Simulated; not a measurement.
# F_i (4-fold void) (0) in a 64-atom cell of KAsF6 (R-3)

One charge state (0) of a self-interstitial in KAsF6 (R-3), run in a cell of 64 host atoms with 1 F put in.

Program: an electronic-structure code. Level of theory: plane-wave PAW DFT, PBEsol; relaxation and single points of a defect supercell. Results are calculated unless marked as measured.

### Step 1. Starting point

The cell holds 65 atoms: 8 K, 8 As and 49 F. Its edges and angles: a = 9.871 Å, b = 9.871 Å, c = 9.871 Å, α = 98.2°, β = 98.2°, γ = 98.2°. It derives from KAsF6 (space group R-3). Nearest the centre at fractional (0.204, 0.314, 0.428): F65 at 0.00 Å, K1 at 1.92 Å, F4 at 1.93 Å, F14 at 1.94 Å, F5 at 1.95 Å, F11 at 2.39 Å, F23 at 2.63 Å, As26 at 3.00 Å.

Screening for the image-charge correction: ε∞ = (1.98, 1.98, 2.03), ε0 = (8.00, 8.00, 5.61), from a response run on this crystal (DFPT, PBEsol) at that run's own cell.

The cell's shortest repeat is 9.9 Å.

Spin is on, and the cell's moment is fixed at 1 μB.

### Step 2. Geometry, PBEsol

Each atom starts 0.05 Å or so off its site in a random direction. Forces are taken at one point at (¼, ¼, ¼). The electron count is odd, so at least one spin is unpaired; this run locks the moment at 1 μB.

q0_M1.relax/input.yaml reads:

```yaml
crystal:
  lattice:
    - [7.45954646, 4.30677116, 4.82164647]
    - [-7.45954646, 4.30677116, 4.82164647]
    - [0.0, -8.61354232, 4.82164647]
  atoms:
    - { symbol: K, position: [0.25, 0.25, 0.25] }
    - { symbol: As, position: [0.0, 0.0, 0.0] }
    - { symbol: F, position: [0.13879414, 0.46220658, 0.11197573] }
    - { symbol: F, position: [0.11197573, 0.13879414, 0.46220658] }
    - { symbol: F, position: [0.03779342, 0.38802427, 0.36120586] }
    - { symbol: F, position: [0.38802427, 0.36120586, 0.03779342] }
    - { symbol: F, position: [0.36120586, 0.03779342, 0.38802427] }
    - { symbol: F, position: [0.46220658, 0.11197573, 0.13879414] }
    - { symbol: K, position: [0.25, 0.25, 0.75] }
    - { symbol: As, position: [0.0, 0.0, 0.5] }
    - { symbol: F, position: [0.13879414, 0.46220658, 0.61197573] }
    - { symbol: F, position: [0.11197573, 0.13879414, 0.96220658] }
    - { symbol: F, position: [0.03779342, 0.38802427, 0.86120586] }
    - { symbol: F, position: [0.38802427, 0.36120586, 0.53779342] }
    - { symbol: F, position: [0.36120586, 0.03779342, 0.88802427] }
    - { symbol: F, position: [0.46220658, 0.11197573, 0.63879414] }
    - { symbol: K, position: [0.25, 0.75, 0.25] }
    - { symbol: As, position: [0.0, 0.5, 0.0] }
    - { symbol: F, position: [0.13879414, 0.96220658, 0.11197573] }
    - { symbol: F, position: [0.11197573, 0.63879414, 0.46220658] }
    - { symbol: F, position: [0.03779342, 0.88802427, 0.36120586] }
    - { symbol: F, position: [0.38802427, 0.86120586, 0.03779342] }
    - { symbol: F, position: [0.36120586, 0.53779342, 0.38802427] }
    - { symbol: F, position: [0.46220658, 0.61197573, 0.13879414] }
    - { symbol: K, position: [0.25, 0.75, 0.75] }
    - { symbol: As, position: [0.0, 0.5, 0.5] }
    - { symbol: F, position: [0.13879414, 0.96220658, 0.61197573] }
    - { symbol: F, position: [0.11197573, 0.63879414, 0.96220658] }
    - { symbol: F, position: [0.03779342, 0.88802427, 0.86120586] }
    - { symbol: F, position: [0.38802427, 0.86120586, 0.53779342] }
    - { symbol: F, position: [0.36120586, 0.53779342, 0.88802427] }
    - { symbol: F, position: [0.46220658, 0.61197573, 0.63879414] }
    - { symbol: K, position: [0.75, 0.25, 0.25] }
    - { symbol: As, position: [0.5, 0.0, 0.0] }
    - { symbol: F, position: [0.63879414, 0.46220658, 0.11197573] }
    - { symbol: F, position: [0.61197573, 0.13879414, 0.46220658] }
    - { symbol: F, position: [0.53779342, 0.38802427, 0.36120586] }
    - { symbol: F, position: [0.88802427, 0.36120586, 0.03779342] }
    - { symbol: F, position: [0.86120586, 0.03779342, 0.38802427] }
    - { symbol: F, position: [0.96220658, 0.11197573, 0.13879414] }
    - { symbol: K, position: [0.75, 0.25, 0.75] }
    - { symbol: As, position: [0.5, 0.0, 0.5] }
    - { symbol: F, position: [0.63879414, 0.46220658, 0.61197573] }
    - { symbol: F, position: [0.61197573, 0.13879414, 0.96220658] }
    - { symbol: F, position: [0.53779342, 0.38802427, 0.86120586] }
    - { symbol: F, position: [0.88802427, 0.36120586, 0.53779342] }
    - { symbol: F, position: [0.86120586, 0.03779342, 0.88802427] }
    - { symbol: F, position: [0.96220658, 0.11197573, 0.63879414] }
    - { symbol: K, position: [0.75, 0.75, 0.25] }
    - { symbol: As, position: [0.5, 0.5, 0.0] }
    - { symbol: F, position: [0.63879414, 0.96220658, 0.11197573] }
    - { symbol: F, position: [0.61197573, 0.63879414, 0.46220658] }
    - { symbol: F, position: [0.53779342, 0.88802427, 0.36120586] }
    - { symbol: F, position: [0.88802427, 0.86120586, 0.03779342] }
    - { symbol: F, position: [0.86120586, 0.53779342, 0.38802427] }
    - { symbol: F, position: [0.96220658, 0.61197573, 0.13879414] }
    - { symbol: K, position: [0.75, 0.75, 0.75] }
    - { symbol: As, position: [0.5, 0.5, 0.5] }
    - { symbol: F, position: [0.63879414, 0.96220658, 0.61197573] }
    - { symbol: F, position: [0.61197573, 0.63879414, 0.96220658] }
    - { symbol: F, position: [0.53779342, 0.88802427, 0.86120586] }
    - { symbol: F, position: [0.88802427, 0.86120586, 0.53779342] }
    - { symbol: F, position: [0.86120586, 0.53779342, 0.88802427] }
    - { symbol: F, position: [0.96220658, 0.61197573, 0.63879414] }
    - { symbol: F, position: [0.203606, 0.314095, 0.427693] }
  host:
    repeats: [2, 2, 2]
    atoms:
      - { symbol: K, position: [0.5, 0.5, 0.5] }
      - { symbol: As, position: [0.0, 0.0, 0.0] }
      # ... 6 more atoms of the perfect host
basis:
  ecutwfc: 420
  xc_grid: 2
hamiltonian:
  xc: pbesol
kpoints:
  mp_grid: { grid: [1, 1, 1], shift: [0.25, 0.25, 0.25] }
magnetization:
  spin_polarized: true
  initial_magnetization: 1
  spin_locking: { lock_magnetization: hard }
scf:
  occupations: { method: fixed }
  max_iter: 60
output:
  forces: true
  charged_corrections:
    epsilon: [1.98, 1.98, 2.03]
    static_epsilon: [8.0, 8.0, 5.61]
    defect_position: [0.203606, 0.314095, 0.427693]
relax:
  f_tol: 0.02
  max_steps: 80
  random_displacement: { amplitude: 0.05, seed: 4307 }
checkpoint:
  write: "../q0_M1.relax.run"
  compress: false
  write_wavefunctions: true
  write_every: 100000
```

On the command line:

```console
dft run input.yaml --threads 4 --pin off --max-ram 7536MiB --backend cpu --events-out ev --progress --plain --runs-dir out
```

Numbers of over 12 decimals in the logs are rounded to 6 here.

Log:

```text
[... repeated set-up lines and file paths are left out, and long positions are rounded to six places ...]
Engine: dft, aarch64-unknown-linux-gnu
Pseudopotentials: kind: paw
Pseudopotential: K, paw, valence charge 9, recommended cutoff 420 eV (normal), K.paw
Pseudopotential: As, paw, valence charge 15, recommended cutoff 420 eV (normal), As.paw
Pseudopotential: F, paw, valence charge 7, recommended cutoff 420 eV (normal), F.paw
Functional definition: PBEsol
  exchange = pbesol_x
  correlation = pbesol_c
Crystal: 65 atoms, lattice volume = 929.417 Å³
Basis set: ecut = 420 eV, 18215 PW (Γ), exchange–correlation on 144×144×144 points (8 copies of the dense FFT grid, shifted against one another)
Bands: 333, of which v1, the nominal top of the filled ones, is band 268 counted from 1 (267 counted from 0)
Symmetry: 1 space group operations
k-points: 1
Non-local potential: K, projectors of the file, l = 0: 3, l = 1: 2, l = 2: 2
Non-local potential: As, projectors of the file, l = 0: 2, l = 1: 2, l = 2: 3, l = 3: 1
Non-local potential: F, projectors of the file, l = 0: 2, l = 1: 2, l = 2: 1
PAW form: soft (Blöchl's): semilocal exchange-correlation on the pseudo side does not see the compensation charge
PAW frozen core: K, regenerated for the run's functional, and the local potential with it (the file was generated under x = pbe(κ = 0.804, μ = 0.219515), c = pbe(β = 0.066725))
PAW frozen core: As, regenerated for the run's functional, and the local potential with it (the file was generated under x = pbe(κ = 0.804, μ = 0.219515), c = pbe(β = 0.066725))
PAW frozen core: F, regenerated for the run's functional, and the local potential with it (the file was generated under x = pbe(κ = 0.804, μ = 0.219515), c = pbe(β = 0.066725))
PAW one-centre angular grid: K, 110 points (default); XC on 64 Gauss nodes
PAW one-centre angular grid: As, 590 points (default); XC on 64 Gauss nodes
PAW one-centre angular grid: F, 110 points (default); XC on 64 Gauss nodes
Initial density: superposition of atomic densities (chi_scale 0.1, normalization cell, long waves kept (reshape's long-wave potential 0.18 eV rms))
Starting moments: Σ|m| = 1 μB on 65 of 65 sites
Initial wavefunctions: pseudopotential atomic-orbital guess
Functional: x = pbesol(κ = 0.804, μ = 0.123457), c = pbesol(β = 0.046)
SCF iter   1: F=—  HF=-89900.894563 eV  |F-HF|=—  |Δ(HF+E_count)|=         —  Δρ=5.11e-2 (↑4.69e-2 ↓5.11e-2)  dr2=6.56e1  dr2_m=1.01e0  M=1.000 μB ∫|m|=1.087 μB  β_m=0.30  ethr=3.10e-3  ⟨swp⟩=4.0  Hψ=2378  notcnv=0  defer=116
preconditioner: auto → Resta (q_TF=auto, 2.488 Å⁻¹)  ε∞=3.4  [insulator: Δε(μ)=1.071 eV  Ē_g=16.327 eV  n_scr=230 (ndim 8)  ℏωp=25.5 eV  f_vac=0.118  ε∞_Penn≈3.4]
spin=Collinear: Resta preconditioning applied to the charge; magnetization (m = ρ↑ − ρ↓) channel mixes plain (no charge-response kernel on spin).
SCF iter   2: F=—  HF=-89884.363065 eV  |F-HF|=—  |Δ(HF+E_count)|=    1.65e1  Δρ=3.13e-2 (↑2.88e-2 ↓3.13e-2)  dr2=2.70e1  dr2_m=6.18e-1  M=1.000 μB ∫|m|=1.083 μB  β_m=0.52  ethr=3.10e-3  ⟨swp⟩=3.0  Hψ=1185  notcnv=0  defer=126
SCF iter   3: F=—  HF=-89872.093889 eV  |F-HF|=—  |Δ(HF+E_count)|=    1.23e1  Δρ=1.01e-2 (↑8.45e-3 ↓1.01e-2)  dr2=3.80e0  dr2_m=8.00e-2  M=1.000 μB ∫|m|=1.084 μB  β_m=0.59  ethr=3.10e-3  ⟨swp⟩=2.0  Hψ=1185  notcnv=0  defer=117
SCF iter   4: F=—  HF=-89870.420216 eV  |F-HF|=—  |Δ(HF+E_count)|=    1.67e0  Δρ=3.48e-3 (↑3.48e-3 ↓3.47e-3)  dr2=5.14e-1  dr2_m=6.19e-4  M=1.000 μB ∫|m|=1.091 μB  β_m=0.73  ethr=7.09e-4  ⟨swp⟩=2.5  Hψ=1097  notcnv=0  defer=125
SCF iter   5: F=—  HF=-89870.346425 eV  |F-HF|=—  |Δ(HF+E_count)|=   7.38e-2  Δρ=3.13e-3 (↑2.46e-3 ↓3.13e-3)  dr2=2.09e-1  dr2_m=3.50e-3  M=1.000 μB ∫|m|=1.093 μB  β_m=0.66  ethr=9.60e-5  ⟨swp⟩=2.5  Hψ=1081  notcnv=0  defer=127
SCF iter   6: F=—  HF=-89870.309861 eV  |F-HF|=—  |Δ(HF+E_count)|=   3.66e-2  Δρ=7.96e-4 (↑6.56e-4 ↓7.96e-4)  dr2=1.42e-2  dr2_m=3.71e-4  M=1.000 μB ∫|m|=1.092 μB  β_m=0.73  ethr=3.90e-5  ⟨swp⟩=2.5  Hψ=992  notcnv=0  defer=127
SCF iter   7: F=—  HF=-89870.314621 eV  |F-HF|=—  |Δ(HF+E_count)|=   4.76e-3  Δρ=4.56e-4 (↑3.71e-4 ↓4.56e-4)  dr2=4.20e-3  dr2_m=5.66e-5  M=1.000 μB ∫|m|=1.091 μB  β_m=0.67  ethr=2.65e-6  ⟨swp⟩=2.0  Hψ=1159  notcnv=0  defer=127
SCF iter   8: F=—  HF=-89870.315719 eV  |F-HF|=—  |Δ(HF+E_count)|=   1.10e-3  Δρ=1.41e-4 (↑9.92e-5 ↓1.41e-4)  dr2=3.65e-4  dr2_m=1.33e-5  M=1.000 μB ∫|m|=1.091 μB  β_m=0.64  ethr=7.85e-7  ⟨swp⟩=2.0  Hψ=995  notcnv=0  defer=125
SCF iter   9: F=—  HF=-89870.315866 eV  |F-HF|=—  |Δ(HF+E_count)|=   1.47e-4  Δρ=5.93e-5 (↑4.56e-5 ↓5.93e-5)  dr2=7.14e-5  dr2_m=1.77e-6  M=1.000 μB ∫|m|=1.091 μB  β_m=0.71  ethr=6.83e-8  ⟨swp⟩=2.0  Hψ=1062  notcnv=0  defer=126
SCF iter  10: F=—  HF=-89870.315924 eV  |F-HF|=—  |Δ(HF+E_count)|=   5.81e-5  Δρ=2.90e-5 (↑2.45e-5 ↓2.90e-5)  dr2=1.89e-5  dr2_m=2.84e-7  M=1.000 μB ∫|m|=1.091 μB  β_m=0.70  ethr=1.34e-8  ⟨swp⟩=2.0  Hψ=991  notcnv=0  defer=125
SCF iter  11: F=-89870.315935 eV  HF=-89870.315935 eV  |F-HF|=3.31e-8  |Δ(HF+E_count)|=   1.08e-5  Δρ=1.01e-5 (↑8.82e-6 ↓1.01e-5)  dr2=2.68e-6  dr2_m=2.40e-8  M=1.000 μB ∫|m|=1.091 μB  ethr=1.87e-9  ⟨swp⟩=3.0  Hψ=1744  notcnv=0
SCF 1 converged in 11 iterations: F = -89870.315935 eV  dr2 = 2.68e-6
  greatest PAW one-centre occupation: 1.000 electrons in one spin orbital (limit 2), on the As atom at site 17 (counted from 0), in its partial waves of l = 2
relax step   1: F+E_penalty+E_count = -89870.31593522 eV  Δ(F+E_penalty+E_count) = +0.000e0 eV  max|allowed force component| = 3.544e0 eV/Å  Δτ_max = 0.0000 Å  (11 SCF iters, dr2 threshold 1.00e-5 eV, accepted)
[... the SCF cycles and remarks between the steps are left out from here to the last step ...]
relax step   2: F+E_penalty+E_count = -89872.11092260 eV  Δ(F+E_penalty+E_count) = -1.795e0 eV  max|allowed force component| = 2.278e0 eV/Å  Δτ_max = 0.1924 Å  (7 SCF iters, dr2 threshold 1.00e-4 eV, accepted)
relax step   3: F+E_penalty+E_count = -89872.91514832 eV  Δ(F+E_penalty+E_count) = -8.042e-1 eV  max|allowed force component| = 4.455e-1 eV/Å  Δτ_max = 0.1958 Å  (7 SCF iters, dr2 threshold 1.00e-4 eV, accepted)
relax step   4: F+E_penalty+E_count = -89872.97888689 eV  Δ(F+E_penalty+E_count) = -6.374e-2 eV  max|allowed force component| = 2.216e-1 eV/Å  Δτ_max = 0.2000 Å  (8 SCF iters, dr2 threshold 1.24e-5 eV, accepted)
relax step   5: F+E_penalty+E_count = -89873.02954850 eV  Δ(F+E_penalty+E_count) = -5.066e-2 eV  max|allowed force component| = 1.076e-1 eV/Å  Δτ_max = 0.0850 Å  (8 SCF iters, dr2 threshold 3.07e-6 eV, accepted)
[...]
relax step  22: F+E_penalty+E_count = -89873.23588106 eV  Δ(F+E_penalty+E_count) = -7.038e-3 eV  max|allowed force component| = 2.465e-2 eV/Å  Δτ_max = 0.0551 Å  (9 SCF iters, accepted)
relax step  23: F+E_penalty+E_count = -89873.23875287 eV  Δ(F+E_penalty+E_count) = -2.872e-3 eV  max|allowed force component| = 2.916e-2 eV/Å  Δτ_max = 0.0353 Å  (8 SCF iters, accepted)
relax step  24: F+E_penalty+E_count = -89873.24123097 eV  Δ(F+E_penalty+E_count) = -2.478e-3 eV  max|allowed force component| = 1.001e-1 eV/Å  Δτ_max = 0.1061 Å  (10 SCF iters, accepted)
relax step  25: F+E_penalty+E_count = -89873.24434702 eV  Δ(F+E_penalty+E_count) = -3.116e-3 eV  max|allowed force component| = 5.098e-2 eV/Å  Δτ_max = 0.0193 Å  (5 SCF iters, dr2 threshold 1.00e-5 eV, accepted)
relax step  26: F+E_penalty+E_count = -89873.24874756 eV  Δ(F+E_penalty+E_count) = -4.401e-3 eV  max|allowed force component| = 8.641e-3 eV/Å  Δτ_max = 0.0660 Å  (7 SCF iters, dr2 threshold 6.74e-7 eV, accepted)
relax step  27: F+E_penalty+E_count = -89873.24874762 eV  Δ(F+E_penalty+E_count) = -6.374e-8 eV  max|allowed force component| = 8.659e-3 eV/Å  Δτ_max = 0.0000 Å  (3 SCF iters, accepted)
relax step  28: F+E_penalty+E_count = -89873.24203481 eV  Δ(F+E_penalty+E_count) = +6.713e-3 eV  max|allowed force component| = 2.079e-1 eV/Å  Δτ_max = 0.1977 Å  (10 SCF iters, rejected (line search))
relax step  29: F+E_penalty+E_count = -89873.25335043 eV  Δ(F+E_penalty+E_count) = -4.603e-3 eV  max|allowed force component| = 3.964e-2 eV/Å  Δτ_max = 0.0963 Å  (9 SCF iters, accepted)
relax step  30: F+E_penalty+E_count = -89873.25336030 eV  Δ(F+E_penalty+E_count) = -9.874e-6 eV  max|allowed force component| = 7.825e-2 eV/Å  Δτ_max = 0.0978 Å  (7 SCF iters, dr2 threshold 1.57e-6 eV, accepted)
relax step  31: F+E_penalty+E_count = -89873.25510485 eV  Δ(F+E_penalty+E_count) = -1.745e-3 eV  max|allowed force component| = 3.242e-2 eV/Å  Δτ_max = 0.0235 Å  (6 SCF iters, dr2 threshold 6.12e-6 eV, accepted)
SCF iter   1: F=—  HF=-89873.256476 eV  |F-HF|=—  |Δ(HF+E_count)|=         —  Δρ=7.95e-4 (↑7.63e-4 ↓7.95e-4)  dr2=6.87e-3  dr2_m=1.32e-4  M=1.000 μB ∫|m|=1.093 μB  β_m=0.30  ethr=1.07e-5  ⟨swp⟩=5.0  Hψ=1370  notcnv=0  defer=127
SCF iter   2: F=—  HF=-89873.255377 eV  |F-HF|=—  |Δ(HF+E_count)|=   1.10e-3  Δρ=5.33e-4 (↑5.11e-4 ↓5.33e-4)  dr2=2.81e-3  dr2_m=6.58e-5  M=1.000 μB ∫|m|=1.093 μB  β_m=0.56  ethr=1.28e-6  ⟨swp⟩=2.0  Hψ=718  notcnv=0  defer=125
SCF iter   3: F=—  HF=-89873.254820 eV  |F-HF|=—  |Δ(HF+E_count)|=   5.57e-4  Δρ=9.07e-5 (↑8.05e-5 ↓9.07e-5)  dr2=1.08e-4  dr2_m=3.68e-6  M=1.000 μB ∫|m|=1.093 μB  β_m=0.58  ethr=5.25e-7  ⟨swp⟩=2.0  Hψ=925  notcnv=0  defer=114
SCF iter   4: F=—  HF=-89873.254827 eV  |F-HF|=—  |Δ(HF+E_count)|=   7.35e-6  Δρ=4.00e-5 (↑2.93e-5 ↓4.00e-5)  dr2=2.62e-5  dr2_m=1.07e-6  M=1.000 μB ∫|m|=1.093 μB  β_m=0.59  ethr=2.03e-8  ⟨swp⟩=2.0  Hψ=991  notcnv=0  defer=114
SCF iter   5: F=—  HF=-89873.255506 eV  |F-HF|=—  |Δ(HF+E_count)|=   6.79e-4  Δρ=1.18e-5 (↑1.08e-5 ↓1.18e-5)  dr2=3.60e-6  dr2_m=3.34e-8  M=1.000 μB ∫|m|=1.093 μB  β_m=0.60  ethr=4.91e-9  ⟨swp⟩=2.0  Hψ=990  notcnv=0  defer=114
SCF iter   6: F=—  HF=-89873.255506 eV  |F-HF|=—  |Δ(HF+E_count)|=   5.49e-8  Δρ=5.41e-6 (↑4.72e-6 ↓5.41e-6)  dr2=7.12e-7  dr2_m=1.34e-8  M=1.000 μB ∫|m|=1.093 μB  β_m=0.66  ethr=6.73e-10  ⟨swp⟩=2.0  Hψ=991  notcnv=0  defer=114
SCF iter   7: F=-89873.255506 eV  HF=-89873.255506 eV  |F-HF|=7.13e-10  |Δ(HF+E_count)|=   1.23e-7  Δρ=1.55e-6 (↑1.54e-6 ↓1.55e-6)  dr2=8.09e-8  dr2_m=3.62e-10  M=1.000 μB ∫|m|=1.093 μB  ethr=1.87e-11  ⟨swp⟩=2.0  Hψ=2138  notcnv=0
SCF 32 converged in 7 iterations: F = -89873.255506 eV  dr2 = 8.09e-8
relax step  32: F+E_penalty+E_count = -89873.25550576 eV  Δ(F+E_penalty+E_count) = -4.009e-4 eV  max|allowed force component| = 1.707e-2 eV/Å  Δτ_max = 0.0112 Å  (7 SCF iters, accepted)
NSCF: frozen V_eff on 1 k-points
the band table was solved once a step of the walk had ended and its energy, with any forces and stress, was formed, with the checks that follow a solve (2728 applications of the Hamiltonian). They found nothing against the state; [...]
SCF converged after 7 iterations
Stability checked in part: among states of this total moment the steps that led to this state did not find it unstable. No probe was made; neither looks for a lower state of another moment (fixed_total_moment; see scf.lower_state_search)
Magnetization: 1.0000 μB (268.0000 up, 267.0000 down)
Absolute magnetization: 1.0947 μB (∫|ρ↑−ρ↓|, with the PAW one-centre terms)
Spin contamination: 0.0018 ħ² per cell (⟨S²⟩ above its minimum at these occupations)
Per-site moments (μB) at R_I (Å): [(-0.000645386, 1.070140), (-9.869462110030242e-7, 0.720046), (-1.1774758391146064e-6, 0.723066), [... 62 left out ...]
Free energy (F): -89873.255506 eV
Harris-Foulkes:  -89873.255506 eV  (|F-HF|=7.13e-10)
Internal energy: -89873.255506 eV  (E = F + TS)
E sigma→0 (E₀):  -89873.255506 eV
Fermi energy:    1.040223 (↑ 0.717471, ↓ 1.040223) eV
--- Per-component energies (eV) ---
  E_band       = -6000.941020
  E_kinetic    = 12950.200363
  E_local      = -59395.425340  (includes V_loc(G=0)·N_el)
  E_nonlocal   = -1553.672476
  E_hartree    = 25305.441538
  E_xc         = -5519.312441
  E_vxc        = -6875.532795  (∫ρ·V_xc dr)
  E_paw        = -30004.292950  (= ΣΔE_a)
  E_vpaw       = -1737.485645  (= ΣTr[D̂ρ^β])
  E_aug_tail   = 0.099231  (compensation charges beyond the density's cutoff)
  E_ewald      = -31666.967631
  E_core_change = 10.674200  (= ΣΔE_core)
  E_smearing   = -0.000000  (= −TS)
  E_closure    = -0.000000  (closes the sum)
  Σ components = -89873.255506   (vs F -89873.255506, Δ=0.00e0)
--- Forces (eV/Å), atoms counted from 1 ---
  atom   1  K     -0.00163655    -0.00059349    -0.00352185
  atom   2  As     0.00192018    -0.00344391     0.00001532
  [... 1 atom left out ...]
  atom   4  F     -0.00065227    -0.00492265     0.00377431
  atom   5  F     -0.00373319     0.00142184     0.00416039
  [... 3 atoms left out ...]
  atom   9  K     -0.00112621     0.00000601    -0.00047326
  [... 1 atom left out ...]
  atom  11  F      0.00098849     0.00404278     0.00026352
  [... 2 atoms left out ...]
  atom  14  F     -0.00095889     0.01706741     0.00250980
  [... 8 atoms left out ...]
  atom  23  F      0.00135942     0.00006937    -0.00185693
  [... 2 atoms left out ...]
  atom  26  As     0.00747730    -0.01321887    -0.00763130
  [... 31 atoms left out ...]
  atom  58  As     0.00357898    -0.01565339     0.00150062
  [... 6 atoms left out ...]
  atom  65  F     -0.00333621    -0.00017927    -0.00368395
  max |Σ_I F_I| component: 1.64e-5 eV/Å
--- Band table (eV) ---
  k-point 0 ↑: bands = ["-34.5940", "-34.5863", "-34.5852", "-34.5773", [... 325 left out ...] "13.4967", "13.5170", "13.5258", "13.5707"]
  k-point 0 ↓: bands = ["-34.5933", "-34.5863", "-34.5844", "-34.5774", [... 325 left out ...] "13.4989", "13.5209", "13.5268", "13.5715"]
--- Relaxed structure (32 steps of the walk, 30 accepted, 0 SCFs on fresh bases) ---
  F+E_penalty+E_count = -89873.25550576 eV   max|allowed force component| = 1.707e-2 eV/Å
  atoms:
    - { symbol: K, position: [0.255785, 0.254951, 0.238301] }
    - { symbol: As, position: [0.000585, 0.003106, -0.004034] }
    [... 1 atom left out ...]
    - { symbol: F, position: [0.068578, 0.118709, 0.403240] }
    - { symbol: F, position: [0.038697, 0.397018, 0.362720] }
    [... 3 atoms left out ...]
    - { symbol: K, position: [0.242737, 0.245810, 0.760523] }
    [... 1 atom left out ...]
    - { symbol: F, position: [0.138754, 0.472215, 0.616283] }
    [... 2 atoms left out ...]
    - { symbol: F, position: [0.430110, 0.382391, 0.595727] }
    [... 8 atoms left out ...]
    - { symbol: F, position: [0.356922, 0.523323, 0.412777] }
    [... 2 atoms left out ...]
    - { symbol: As, position: [0.000758, 0.507417, 0.502035] }
    [... 31 atoms left out ...]
    - { symbol: As, position: [0.513488, 0.509401, 0.511887] }
    [... 6 atoms left out ...]
    - { symbol: F, position: [0.249575, 0.250643, 0.499528] }
```

It took 17 min on 4 threads of Arm Neoverse V1, shared host; peak memory 3.4 GiB; 66 min of CPU time.

[end of part 1 of 2]

[Logs are printed without paths, hosts, clocks, repeated set-up lines and the standing remarks that a program may print on its own settings, such as how far it seeks lower states.]

[Hosts, paths, dates, database ids (printed as entryN), source tags and the programs' standing remarks are cut or masked in the printed files.]

[A defect's name tells the site on which it was built; relaxed atoms can leave that site.]

[For some hosts the program warned that the k-mesh of the response run may be too coarse for force constants and the static dielectric constant; such warnings are not shown here.]
